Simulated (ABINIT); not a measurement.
Two runs on SrCl2 (Fm-3m).

The structure is cubic, space group Fm-3m (No. 225). Conventional cell: a = 6.977 Å, b = 6.977 Å, c = 6.977 Å, α = 90.00°, β = 90.00°, γ = 90.00°. Nearest to Sr lie 8 Cl at 3.02 Å. Cl has 4 Sr at 3.02 Å nearest. Farther neighbours and most contacts between anions are not listed.

```
Sr Cl
1.0
     0.00000    3.48835    3.48835
     3.48835    0.00000    3.48835
     3.48835    3.48835    0.00000
Sr Cl
1 2
Direct
  0.00000 0.00000 0.00000
  0.25000 0.25000 0.25000
  0.75000 0.75000 0.75000
```

The cell and positions come from the Crystallography Open Database and are kept as given unless a step says otherwise.

The first (ABINIT, G0W0 on PBE, norm-conserving files, 2×2×2 mesh, 68 bands, screening to 106.1 eV, Godby-Needs plasmon pole) moved the gap on the mesh from 5.34 eV to 7.24 eV.

What gap does the second give (ABINIT, evGW0 on PBE, norm-conserving files, 2×2×2 mesh, 68 bands, screening to 106.1 eV, Godby-Needs plasmon pole, carried to self-consistency)?

7.49 eV, that is +0.25 eV from the first. Updating the levels in G widens the gap a little.

The 2×2×2 mesh is coarse for this cell, which bears on the long-range parts of exchange and screening.

The many-body steps are scalar-relativistic: spin-orbit coupling is not in them.

Measured cost of this study's runs, whether or not they are used above (ABINIT, PBE, SrCl2, 3 atoms, cutoff 28 Ha), all on 4 MPI ranks of Arm Neoverse V2, shared host:

| run | k-mesh | bands | screening cutoff | frequencies | runs | wall time |
| --- | --- | --- | --- | --- | --- | --- |
| SCF | 6×6×6 | – | – | – | 1 | 10 s |
| states at fixed density | 2×2×2 | 74 | – | – | 1 | 7.3 s |
| screening | 2×2×2 | 68 | 3.9 Ha | plasmon pole | 1 | 3.4 s |
| G0W0 self-energy | 2×2×2 | 68 | 3.9 Ha | plasmon pole | 1 | 3.4 s |
| evGW0 self-energy, one cycle | 2×2×2 | 68 | 3.9 Ha | plasmon pole | 3 | 6.2 s each |

Each time is that of one step. Some steps read the files of earlier runs, which need not all be listed here.

[Paths, hosts, dates, memory and timing lines, banners, echoed tables and standing remarks are left out of the program output.]

[Logs are printed without paths, hosts, clocks, repeated set-up lines and the standing remarks that a program may print on its own settings, such as how far it seeks lower states.]

[Runs of the session that timed out or met a known fault of the program may be left out.]

[Hosts, paths, dates, database ids (printed as entryN), source tags and the programs' standing remarks are cut or masked in the printed files.]

[G0W0 gaps are taken among the corrected bands and points alone; a level outside them can change the order at an edge.]

[Where the unnamed code stands beside ABINIT at settings called matched, ABINIT's density can come from a denser mesh and the files from another edition; pairs whose starting gaps differed by over 0.03 eV were left out, so agreement reads better than it is.]
